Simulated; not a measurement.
# Bilayer T-MgI2: surface electronic structure, part 3 of 3

Wanted: the bands by layer, the work function or ionisation potential, and valence spectra of bilayer T-MgI2. Spin–orbit coupling is left out of the bands unless a step names it.

DFT, PBEsol, plane-wave PAW, default files, scalar-relativistic.

So far, gap on the k-mesh (eV): step 2 (relaxing the atoms) 3.61; step 3 (bands by layer) 3.61.

## (4) Field of 0.05 V/Å

A field of 0.05 V/Å is put across the sheets, as a gate would, with the atoms held; the dipole correction keeps the images out.

The input, input.yaml:

```yaml
crystal:
  lattice:
    - [4.1400000002, 0.0, 0.0]
    - [-2.0700000001, 3.5853451718, 0.0]
    - [0.0, 0.0, 25.32]
  atoms:
    - { symbol: I, position: [0.3333333333, 0.6666666667, 0.6928535987] }
    - { symbol: Mg, position: [0.0, 0.0, 0.6277440129] }
    - { symbol: I, position: [0.6666666667, 0.3333333333, 0.5628321556] }
    - { symbol: I, position: [0.3333333333, 0.6666666667, 0.4371678444] }
    - { symbol: Mg, position: [0.0, 0.0, 0.3722559871] }
    - { symbol: I, position: [0.6666666667, 0.3333333333, 0.3071464013] }
kpoints:
  mp_grid: { grid: [6, 6, 1] }
  band_path:
    path:
      - [0.3333333333333, 0.3333333333333, 0.0]
      - [0.0, 0.0, 0.0]
      - [0.5, 0.0, 0.0]
      - [0.3333333333333, 0.3333333333333, 0.0]
    npoints: 16
scf:
  occupations: { method: fermi_dirac, width: 0.02 }
  n_extra_bands: 12
hamiltonian:
  xc: pbesol
  pseudopotentials: { kind: paw }
output:
  forces: true
  write_potential: true
  volumetric_format: []
  fatbands: true
efield:
  axis: 3
  dipole_correction: true
  amplitude: 0.05
```

The run is started by

```bash
dft run input.yaml --threads 4 --pin off --max-ram 11264MiB --backend cpu --events-out ev --progress --plain --runs-dir out
```

Numbers of over 12 decimals in the logs are rounded to 6 here.

What it wrote:

```text
[...]
Crystal: 6 atoms, lattice volume = 375.833 Å³
Basis set: ecut = 420 eV, 7225 PW (Γ), exchange–correlation on 60×60×360 points (8 copies of the dense FFT grid, shifted against one another)
Bands: 56, of which v1, the nominal top of the filled ones, is band 44 counted from 1 (43 counted from 0)
Symmetry: 6 space group operations
k-points: 7 of 36 (time reversal used)
[...]
SCF iter   1: F=—  HF=-33559.895569 eV  |F-HF|=—  |Δ(HF+E_count)|=         —  Δρ=1.21e-2  dr2=9.77e-1  ethr=1.19e-3  p=0.049 e·Å  D=2.37e-2 V/Å  ΔV_dip=-0.60 eV  dr2_dipole=2.84e-4  V_vac-E_F(+/−)=5.07/4.57 eV  ⟨swp⟩=3.1  Hψ=2664  notcnv=0
efield: sawtooth ramp at fractional position 0.9500 (placed from the atoms, in the widest stretch of the axis that holds none; the zero of the levels goes with the place), width 0.1000; the density the first Hamiltonian is built on has a dipole p = 0.049 e·Å; the dipole correction subtracts the counter field D = 2.37e-2 V/Å, which shifts the + side's vacuum level by -0.60 eV against the − side's; the planar-averaged density in the ramp window peaks in size at 8.5e-6 e/Å³
[...]
SCF iter   2: F=—  HF=-33559.638004 eV  |F-HF|=—  |Δ(HF+E_count)|=   2.58e-1  Δρ=6.26e-3  dr2=2.04e-1  ethr=1.11e-3  p=0.041 e·Å  D=1.96e-2 V/Å  ΔV_dip=-0.50 eV  dr2_dipole=2.02e-5  V_vac-E_F(+/−)=5.06/4.44 eV  ⟨swp⟩=3.7  Hψ=586  notcnv=0
[...]
SCF iter   8: F=-33559.596060 eV  HF=-33559.596060 eV  |F-HF|=3.97e-8  |Δ(HF+E_count)|=   9.56e-7  Δρ=3.63e-6  dr2=7.55e-8  ethr=1.14e-10  p=0.042 e·Å  D=2.02e-2 V/Å  ΔV_dip=-0.51 eV  dr2_dipole=3.05e-9  V_vac-E_F(+/−)=4.89/4.29 eV  ⟨swp⟩=18.4  Hψ=3111  notcnv=0
SCF 1 converged in 8 iterations: F = -33559.596060 eV  dr2 = 7.55e-8
[...]
efield: sawtooth ramp at fractional position 0.9500 (kept from the solve that this one continues, or follows in the run), width 0.1000; the density the first Hamiltonian is built on has a dipole p = 0.042 e·Å; the dipole correction subtracts the counter field D = 2.02e-2 V/Å, which shifts the + side's vacuum level by -0.51 eV against the − side's; the planar-averaged density in the ramp window peaks in size at 8.4e-6 e/Å³
SCF converged after 8 iterations
Free energy (F): -33559.596060 eV
[...]
Internal energy: -33559.596060 eV  (E = F + TS)
E sigma→0 (E₀):  -33559.596060 eV
Fermi energy:    1.477836 eV
Dipole field:    D = 0.020215 V/Å  (p = 0.041987 e·Å, saw-weighted, corrected)
Work function:   not extracted (applied field tilts the vacuum); planar V_es + V_field profile in the machine report
Levels:          The Fermi level and band energies are counted from a zero that moves with the ramp; work functions are not
[...]
--- Forces (eV/Å), atoms counted from 1 ---
  atom   1  I      0.00000000     0.00000000     0.07348148
  atom   2  Mg     0.00000000     0.00000000     0.05705004
  atom   3  I      0.00000000    -0.00000000     0.03271429
  atom   4  I      0.00000000     0.00000000    -0.05180124
  atom   5  Mg    -0.00000000     0.00000000    -0.01826189
  atom   6  I     -0.00000000    -0.00000000    -0.09318480
  max |Σ_I F_I| component: 2.13e-6 eV/Å
--- Band table (eV; the first three rows and the last of 7) ---
  k-point 0: bands = [... 40 lower, -0.4174, -0.4174, -0.3099, -0.3099, 3.6040, 4.1525, 4.4064, 4.5125, ... 8 higher]
  k-point 1: bands = [... 40 lower, -0.9135, -0.5261, -0.3720, -0.3715, 4.3339, 4.5080, 5.0751, 5.2697, ... 8 higher]
  k-point 2: bands = [... 40 lower, -0.9719, -0.7984, -0.6924, -0.5920, 3.6027, 3.8523, 4.8749, 5.2492, ... 8 higher]
  k-point 6: bands = [... 40 lower, -1.3930, -1.3753, -0.8478, -0.8318, 3.8052, 4.4871, 5.7959, 5.8207, ... 8 higher]
```

It took 34 s on 4 threads of Arm Neoverse V1, shared host; peak memory 1 GiB.

Numbers from this step:

```
free energy                         : -33559.5961 eV
Fermi energy                        : 1.478 eV
symmetry operations                 : 6
gap on the k-mesh                   : 3.579 eV
gap on the path                     : 3.579 eV
least direct gap on the path        : 3.914 eV
valence top on path                 : 0 eV
dipole of the cell along the normal : 0.042 e*A
```

The electronic bands at the labelled points (eV, zero at the valence-band maximum; v1 is the highest filled band, c1 the lowest empty one):

| point | v4 | v3 | v2 | v1 | c1 | c2 |
| --- | --- | --- | --- | --- | --- | --- |
| K | -1.08 | -1.06 | -0.54 | -0.52 | 4.12 | 4.80 |
| halfway | -0.79 | -0.62 | -0.47 | -0.17 | 4.74 | 4.84 |
| Γ | -0.11 | -0.11 | 0.00 | 0.00 | 3.91 | 4.46 |
| halfway | -0.67 | -0.35 | -0.18 | -0.17 | 4.32 | 4.62 |
| M | -0.78 | -0.67 | -0.62 | -0.40 | 3.58 | 3.66 |
| halfway | -0.99 | -0.92 | -0.60 | -0.49 | 4.11 | 4.30 |
| K | -1.08 | -1.06 | -0.54 | -0.52 | 4.12 | 4.80 |

Side by side:

| quantity | this run | base run | difference |
| --- | --- | --- | --- |
| gap on the k-mesh (eV) | 3.5789 | 3.6123 | -0.0334 |

The two runs differ clearly in the gap on the k-mesh: 3.58 eV against 3.61 eV.

## (5) Field of 0.1 V/Å

A field of 0.1 V/Å is put across the sheets, as a gate would, with the atoms held; the dipole correction keeps the images out.

input.yaml: that of step 4 with these lines changed.

```diff
@@ -35,2 +35,2 @@
   dipole_correction: true
-  amplitude: 0.05
+  amplitude: 0.1
```

What it wrote:

```text
[...]
Crystal: 6 atoms, lattice volume = 375.833 Å³
Basis set: ecut = 420 eV, 7225 PW (Γ), exchange–correlation on 60×60×360 points (8 copies of the dense FFT grid, shifted against one another)
Bands: 56, of which v1, the nominal top of the filled ones, is band 44 counted from 1 (43 counted from 0)
Symmetry: 6 space group operations
k-points: 7 of 36 (time reversal used)
[...]
SCF iter   9: F=-33559.599203 eV  HF=-33559.599203 eV  |F-HF|=2.37e-8  |Δ(HF+E_count)|=   6.63e-8  Δρ=1.40e-6  dr2=3.51e-8  ethr=1.14e-10  p=0.084 e·Å  D=4.03e-2 V/Å  ΔV_dip=-1.02 eV  dr2_dipole=1.65e-10  V_vac-E_F(+/−)=5.17/3.98 eV  ⟨swp⟩=11.7  Hψ=2474  notcnv=0
SCF 1 converged in 9 iterations: F = -33559.599203 eV  dr2 = 3.51e-8
[...]
SCF converged after 9 iterations
Free energy (F): -33559.599203 eV
[...]
Internal energy: -33559.599203 eV  (E = F + TS)
E sigma→0 (E₀):  -33559.599203 eV
Fermi energy:    1.475776 eV
Dipole field:    D = 0.040356 V/Å  (p = 0.083819 e·Å, saw-weighted, corrected)
Work function:   not extracted (applied field tilts the vacuum); planar V_es + V_field profile in the machine report
[...]
--- Forces (eV/Å), atoms counted from 1 ---
  atom   1  I      0.00000000     0.00000000     0.06382690
  atom   2  Mg     0.00000000     0.00000000     0.07655387
  atom   3  I      0.00000000    -0.00000000     0.02291299
  atom   4  I      0.00000000     0.00000000    -0.06099918
  atom   5  Mg    -0.00000000     0.00000000     0.00083029
  atom   6  I     -0.00000000    -0.00000000    -0.10311392
  max |Σ_I F_I| component: 1.09e-5 eV/Å
--- Band table (eV; the first three rows and the last of 7) ---
  k-point 0: bands = [... 40 lower, -0.4399, -0.4257, -0.2796, -0.2796, 3.5939, 4.1549, 4.3863, 4.5375, ... 8 higher]
  k-point 1: bands = [... 40 lower, -0.8984, -0.5452, -0.3681, -0.3491, 4.3119, 4.5265, 5.0435, 5.2909, ... 8 higher]
  k-point 2: bands = [... 40 lower, -0.9778, -0.8136, -0.6833, -0.5747, 3.5883, 3.8654, 4.8648, 5.2514, ... 8 higher]
  k-point 6: bands = [... 40 lower, -1.4081, -1.3728, -0.8492, -0.8172, 3.7993, 4.4919, 5.7781, 5.8274, ... 8 higher]
```

Elapsed: 35 s, on 4 threads; peak memory 1 GiB; 2.3 min of CPU time.

This step gave:

* free energy: -33559.5992 eV
* Fermi energy: 1.476 eV
* gap on the k-mesh: 3.516 eV
* gap on the path: 3.516 eV
* least direct gap on the path: 3.873 eV
* dipole of the cell along the normal: 0.084 e*A

Electronic bands along the path, in eV, zero at the valence-band maximum; v1 is the highest filled band, c1 the lowest empty one:

| point | v4 | v3 | v2 | v1 | c1 | c2 |
| --- | --- | --- | --- | --- | --- | --- |
| K | -1.13 | -1.09 | -0.57 | -0.54 | 4.08 | 4.77 |
| halfway | -0.81 | -0.64 | -0.50 | -0.19 | 4.68 | 4.84 |
| Γ | -0.16 | -0.15 | 0.00 | 0.00 | 3.87 | 4.43 |
| halfway | -0.70 | -0.40 | -0.21 | -0.18 | 4.28 | 4.59 |
| M | -0.83 | -0.68 | -0.67 | -0.41 | 3.52 | 3.66 |
| halfway | -1.03 | -0.96 | -0.62 | -0.51 | 4.07 | 4.29 |
| K | -1.13 | -1.09 | -0.57 | -0.54 | 4.08 | 4.77 |

Side by side:

| quantity | this run | base run | difference |
| --- | --- | --- | --- |
| gap on the k-mesh (eV) | 3.5164 | 3.6123 | -0.0959 |

The two runs differ clearly in the gap on the k-mesh: 3.52 eV against 3.61 eV.

## (6) Field of 0.2 V/Å

A field of 0.2 V/Å is put across the sheets, as a gate would, with the atoms held; the dipole correction keeps the images out.

input.yaml: that of step 5 with these lines changed.

```diff
@@ -35,2 +35,2 @@
   dipole_correction: true
-  amplitude: 0.1
+  amplitude: 0.2
```

What it wrote:

```text
[...]
Crystal: 6 atoms, lattice volume = 375.833 Å³
Basis set: ecut = 420 eV, 7225 PW (Γ), exchange–correlation on 60×60×360 points (8 copies of the dense FFT grid, shifted against one another)
Bands: 56, of which v1, the nominal top of the filled ones, is band 44 counted from 1 (43 counted from 0)
Symmetry: 6 space group operations
k-points: 7 of 36 (time reversal used)
[...]
SCF iter   9: F=-33559.611773 eV  HF=-33559.611773 eV  |F-HF|=3.99e-9  |Δ(HF+E_count)|=   1.09e-8  Δρ=1.35e-6  dr2=1.95e-8  ethr=1.14e-10  p=0.168 e·Å  D=8.07e-2 V/Å  ΔV_dip=-2.04 eV  dr2_dipole=1.33e-10  V_vac-E_F(+/−)=5.74/3.35 eV  ⟨swp⟩=12.4  Hψ=2495  notcnv=0
SCF 1 converged in 9 iterations: F = -33559.611773 eV  dr2 = 1.95e-8
[...]
SCF converged after 9 iterations
Free energy (F): -33559.611773 eV
[...]
Internal energy: -33559.611773 eV  (E = F + TS)
E sigma→0 (E₀):  -33559.611773 eV
Fermi energy:    1.477215 eV
Dipole field:    D = 0.080712 V/Å  (p = 0.167638 e·Å, saw-weighted, corrected)
Work function:   not extracted (applied field tilts the vacuum); planar V_es + V_field profile in the machine report
[...]
--- Forces (eV/Å), atoms counted from 1 ---
  atom   1  I      0.00000000     0.00000000     0.04521943
  atom   2  Mg     0.00000000     0.00000000     0.11527539
  atom   3  I      0.00000000    -0.00000000     0.00308814
  atom   4  I      0.00000000     0.00000000    -0.07920949
  atom   5  Mg     0.00000000     0.00000000     0.03942175
  atom   6  I     -0.00000000    -0.00000000    -0.12377392
  max |Σ_I F_I| component: 2.13e-5 eV/Å
--- Band table (eV; the first three rows and the last of 7) ---
  k-point 0: bands = [... 40 lower, -0.4715, -0.4119, -0.2052, -0.2052, 3.5549, 4.1581, 4.3461, 4.6007, ... 8 higher]
  k-point 1: bands = [... 40 lower, -0.8600, -0.5932, -0.3526, -0.2862, 4.2465, 4.5761, 4.9425, 5.3265, ... 8 higher]
  k-point 2: bands = [... 40 lower, -0.9976, -0.8584, -0.6502, -0.5209, 3.5409, 3.9077, 4.8261, 5.2561, ... 8 higher]
  k-point 6: bands = [... 40 lower, -1.4494, -1.3791, -0.8401, -0.7760, 3.7766, 4.5103, 5.7327, 5.8291, ... 8 higher]
```

Wall time 35 s (4 threads); peak memory 1 GiB; 2.3 min of CPU time.

This step gave:

```yaml
free_energy: -33559.6118 eV
fermi_energy: 1.477 eV
gap_on_the_k_mesh: 3.372 eV
gap_on_the_path: 3.372 eV
least_direct_gap_on_the_path: 3.760 eV
dipole_of_the_cell_along_the_normal: 0.168 e*A
```

The electronic bands at the labelled points (eV, zero at the valence-band maximum; v1 is the highest filled band, c1 the lowest empty one):

| point | v4 | v3 | v2 | v1 | c1 | c2 |
| --- | --- | --- | --- | --- | --- | --- |
| K | -1.24 | -1.17 | -0.64 | -0.57 | 3.98 | 4.72 |
| halfway | -0.87 | -0.67 | -0.57 | -0.24 | 4.54 | 4.83 |
| Γ | -0.27 | -0.21 | 0.00 | 0.00 | 3.76 | 4.36 |
| halfway | -0.78 | -0.52 | -0.26 | -0.20 | 4.16 | 4.56 |
| M | -0.95 | -0.79 | -0.69 | -0.44 | 3.37 | 3.65 |
| halfway | -1.11 | -1.06 | -0.67 | -0.55 | 3.94 | 4.26 |
| K | -1.24 | -1.17 | -0.64 | -0.57 | 3.98 | 4.72 |

The two runs compared:

| quantity | this run | base run | difference |
| --- | --- | --- | --- |
| gap on the k-mesh (eV) | 3.3720 | 3.6123 | -0.240 |

The two runs differ clearly in the gap on the k-mesh: 3.37 eV against 3.61 eV.

## (7) Field of 0.3 V/Å

A field of 0.3 V/Å is put across the sheets, as a gate would, with the atoms held; the dipole correction keeps the images out.

input.yaml: that of step 6 with these lines changed.

```diff
@@ -35,2 +35,2 @@
   dipole_correction: true
-  amplitude: 0.2
+  amplitude: 0.3
```

What it wrote:

```text
[...]
Crystal: 6 atoms, lattice volume = 375.833 Å³
Basis set: ecut = 420 eV, 7225 PW (Γ), exchange–correlation on 60×60×360 points (8 copies of the dense FFT grid, shifted against one another)
Bands: 56, of which v1, the nominal top of the filled ones, is band 44 counted from 1 (43 counted from 0)
Symmetry: 6 space group operations
k-points: 7 of 36 (time reversal used)
[...]
SCF iter   8: F=-33559.632728 eV  HF=-33559.632728 eV  |F-HF|=1.40e-8  |Δ(HF+E_count)|=   9.30e-7  Δρ=3.22e-6  dr2=8.70e-8  ethr=1.14e-10  p=0.251 e·Å  D=1.21e-1 V/Å  ΔV_dip=-3.07 eV  dr2_dipole=2.17e-9  V_vac-E_F(+/−)=6.30/2.72 eV  ⟨swp⟩=21.1  Hψ=3406  notcnv=0
SCF 1 converged in 8 iterations: F = -33559.632728 eV  dr2 = 8.70e-8
[...]
SCF converged after 8 iterations
Free energy (F): -33559.632728 eV
[...]
Internal energy: -33559.632728 eV  (E = F + TS)
E sigma→0 (E₀):  -33559.632728 eV
Fermi energy:    1.480981 eV
Dipole field:    D = 0.121121 V/Å  (p = 0.251567 e·Å, saw-weighted, corrected)
Work function:   not extracted (applied field tilts the vacuum); planar V_es + V_field profile in the machine report
[...]
--- Forces (eV/Å), atoms counted from 1 ---
  atom   1  I      0.00000000     0.00000000     0.02722083
  atom   2  Mg     0.00000000     0.00000000     0.15413368
  atom   3  I      0.00000000    -0.00000000    -0.01730077
  atom   4  I      0.00000000     0.00000000    -0.09680406
  atom   5  Mg     0.00000000     0.00000000     0.07787600
  atom   6  I     -0.00000000    -0.00000000    -0.14510554
  max |Σ_I F_I| component: 2.01e-5 eV/Å
--- Band table (eV; the first three rows and the last of 7) ---
  k-point 0: bands = [... 40 lower, -0.4571, -0.3898, -0.1245, -0.1245, 3.4937, 4.1451, 4.3255, 4.6700, ... 8 higher]
  k-point 1: bands = [... 40 lower, -0.8311, -0.6326, -0.3281, -0.2141, 4.1653, 4.6176, 4.7961, 5.1993, ... 8 higher]
  k-point 2: bands = [... 40 lower, -1.0211, -0.9068, -0.6041, -0.4553, 3.4800, 3.9596, 4.7663, 5.2525, ... 8 higher]
  k-point 6: bands = [... 40 lower, -1.5022, -1.3973, -0.8185, -0.7223, 3.7411, 4.5385, 5.6753, 5.8156, ... 8 higher]
```

Run time: 35 s. Hardware: 4 threads; peak memory 1 GiB.

Numbers from this step:

```yaml
free_energy: -33559.6327 eV
fermi_energy: 1.481 eV
gap_on_the_k_mesh: 3.218 eV
gap_on_the_path: 3.218 eV
least_direct_gap_on_the_path: 3.618 eV
dipole_of_the_cell_along_the_normal: 0.251 e*A
```

The electronic bands at the labelled points (eV, zero at the valence-band maximum; v1 is the highest filled band, c1 the lowest empty one):

| point | v4 | v3 | v2 | v1 | c1 | c2 |
| --- | --- | --- | --- | --- | --- | --- |
| K | -1.38 | -1.27 | -0.69 | -0.60 | 3.87 | 4.66 |
| halfway | -0.96 | -0.69 | -0.65 | -0.28 | 4.39 | 4.81 |
| Γ | -0.33 | -0.27 | 0.00 | 0.00 | 3.62 | 4.27 |
| halfway | -0.87 | -0.65 | -0.31 | -0.21 | 4.02 | 4.53 |
| M | -1.06 | -0.91 | -0.71 | -0.45 | 3.22 | 3.64 |
| halfway | -1.21 | -1.17 | -0.72 | -0.58 | 3.79 | 4.24 |
| K | -1.38 | -1.27 | -0.69 | -0.60 | 3.87 | 4.66 |

The two runs compared:

| quantity | this run | base run | difference |
| --- | --- | --- | --- |
| gap on the k-mesh (eV) | 3.2184 | 3.6123 | -0.394 |

One result that differs is the gap on the k-mesh, 3.22 eV against 3.61 eV.

## (8) Field of 0.4 V/Å

A field of 0.4 V/Å is put across the sheets, as a gate would, with the atoms held; the dipole correction keeps the images out.

input.yaml: that of step 7 with these lines changed.

```diff
@@ -35,2 +35,2 @@
   dipole_correction: true
-  amplitude: 0.3
+  amplitude: 0.4
```

What it wrote:

```text
[...]
Crystal: 6 atoms, lattice volume = 375.833 Å³
Basis set: ecut = 420 eV, 7225 PW (Γ), exchange–correlation on 60×60×360 points (8 copies of the dense FFT grid, shifted against one another)
Bands: 56, of which v1, the nominal top of the filled ones, is band 44 counted from 1 (43 counted from 0)
Symmetry: 6 space group operations
k-points: 7 of 36 (time reversal used)
[...]
SCF iter   9: F=-33559.662074 eV  HF=-33559.662074 eV  |F-HF|=2.23e-8  |Δ(HF+E_count)|=   5.55e-8  Δρ=1.71e-6  dr2=4.61e-8  ethr=1.14e-10  p=0.335 e·Å  D=1.62e-1 V/Å  ΔV_dip=-4.09 eV  dr2_dipole=1.12e-10  V_vac-E_F(+/−)=6.86/2.09 eV  ⟨swp⟩=14.6  Hψ=2642  notcnv=0
SCF 1 converged in 9 iterations: F = -33559.662074 eV  dr2 = 4.61e-8
[...]
SCF converged after 9 iterations
Free energy (F): -33559.662074 eV
[...]
Internal energy: -33559.662074 eV  (E = F + TS)
E sigma→0 (E₀):  -33559.662074 eV
Fermi energy:    1.485597 eV
Dipole field:    D = 0.161511 V/Å  (p = 0.335455 e·Å, saw-weighted, corrected)
Work function:   not extracted (applied field tilts the vacuum); planar V_es + V_field profile in the machine report
[...]
--- Forces (eV/Å), atoms counted from 1 ---
  atom   1  I      0.00000000     0.00000000     0.01016510
  atom   2  Mg     0.00000000     0.00000000     0.19266636
  atom   3  I      0.00000000    -0.00000000    -0.03809055
  atom   4  I     -0.00000000     0.00000000    -0.11391407
  atom   5  Mg     0.00000000     0.00000000     0.11634787
  atom   6  I     -0.00000000    -0.00000000    -0.16712882
  max |Σ_I F_I| component: 4.59e-5 eV/Å
--- Band table (eV; the first three rows and the last of 7) ---
  k-point 0: bands = [... 40 lower, -0.4188, -0.3601, -0.0408, -0.0408, 3.4122, 4.1073, 4.3082, 4.4589, ... 8 higher]
  k-point 1: bands = [... 40 lower, -0.7903, -0.6423, -0.2954, -0.1378, 4.0666, 4.5157, 4.7182, 5.0459, ... 8 higher]
  k-point 2: bands = [... 40 lower, -1.0413, -0.9462, -0.5498, -0.3843, 3.4126, 4.0146, 4.6866, 5.2281, ... 8 higher]
  k-point 6: bands = [... 40 lower, -1.5622, -1.4235, -0.7876, -0.6596, 3.6957, 4.5742, 5.6080, 5.7881, ... 8 higher]
```

Run time: 36 s. Hardware: 4 threads; peak memory 1 GiB; 2.3 min of CPU time.

Numbers from this step:

* free energy: -33559.6621 eV
* Fermi energy: 1.486 eV
* gap on the k-mesh: 3.060 eV
* gap on the path: 3.060 eV
* least direct gap on the path: 3.453 eV
* dipole of the cell along the normal: 0.335 e*A

Electronic bands along the path, in eV, zero at the valence-band maximum; v1 is the highest filled band, c1 the lowest empty one:

| point | v4 | v3 | v2 | v1 | c1 | c2 |
| --- | --- | --- | --- | --- | --- | --- |
| K | -1.52 | -1.38 | -0.75 | -0.62 | 3.74 | 4.62 |
| halfway | -1.06 | -0.72 | -0.69 | -0.31 | 4.23 | 4.78 |
| Γ | -0.38 | -0.32 | 0.00 | 0.00 | 3.45 | 4.15 |
| halfway | -0.95 | -0.76 | -0.35 | -0.22 | 3.87 | 4.49 |
| M | -1.16 | -1.04 | -0.72 | -0.47 | 3.06 | 3.61 |
| halfway | -1.32 | -1.27 | -0.76 | -0.60 | 3.63 | 4.21 |
| K | -1.52 | -1.38 | -0.75 | -0.62 | 3.74 | 4.62 |

The two runs compared:

| quantity | this run | base run | difference |
| --- | --- | --- | --- |
| gap on the k-mesh (eV) | 3.0604 | 3.6123 | -0.552 |

One result that differs is the gap on the k-mesh, 3.06 eV against 3.61 eV.

## (9) Results

```yaml
ionisation_potential: 6.41 eV
electron_affinity_kohn_sham: 2.79 eV
```

The valence top of bilayer T-MgI2 lies 6.41 eV below the vacuum and the lowest empty level 2.79 eV. The gap on the path is indirect, from a point between K and Γ to M. At 21.2 eV the valence spectrum has its highest listed peaks within 9.75 eV at 0.6 eV (I 5p) and 2.9 eV (I 5p). At 1486.7 eV the valence spectrum has its highest listed peaks within 13 eV at 0.6 eV (I 5p), 2.9 eV (I 5p) and 11.3 eV (I 5s). The shell named is the one with most of the intensity, cross sections included, not always the one with most states there. In the main run, from 1486.7 eV towards hard X-rays the I 5s share grows by 12 points, as its cross section falls more slowly with photon energy than those of the shells it gains on. With a field of 0.4 V/Å along the normal, the gap moves from 3.61 to 3.06 eV. The in-plane lattice is the parent's, not this functional's own, and band edges are sensitive to such strain. Spin–orbit coupling is left out, which matters for the heavy atoms here. The affinity uses the Kohn–Sham gap, which is too small, so the true affinity is lower and the true ionisation potential usually higher.

[Logs are printed without paths, hosts, clocks, repeated set-up lines and the standing remarks that a program may print on its own settings, such as how far it seeks lower states.]

[Hosts, paths, dates, database ids (printed as entryN), source tags and the programs' standing remarks are cut or masked in the printed files.]

[Maps of the electrostatic potential energy from the program leave out the sawtooth potential of an applied field or a dipole correction, so their vacuum need not be flat; work functions include it.]
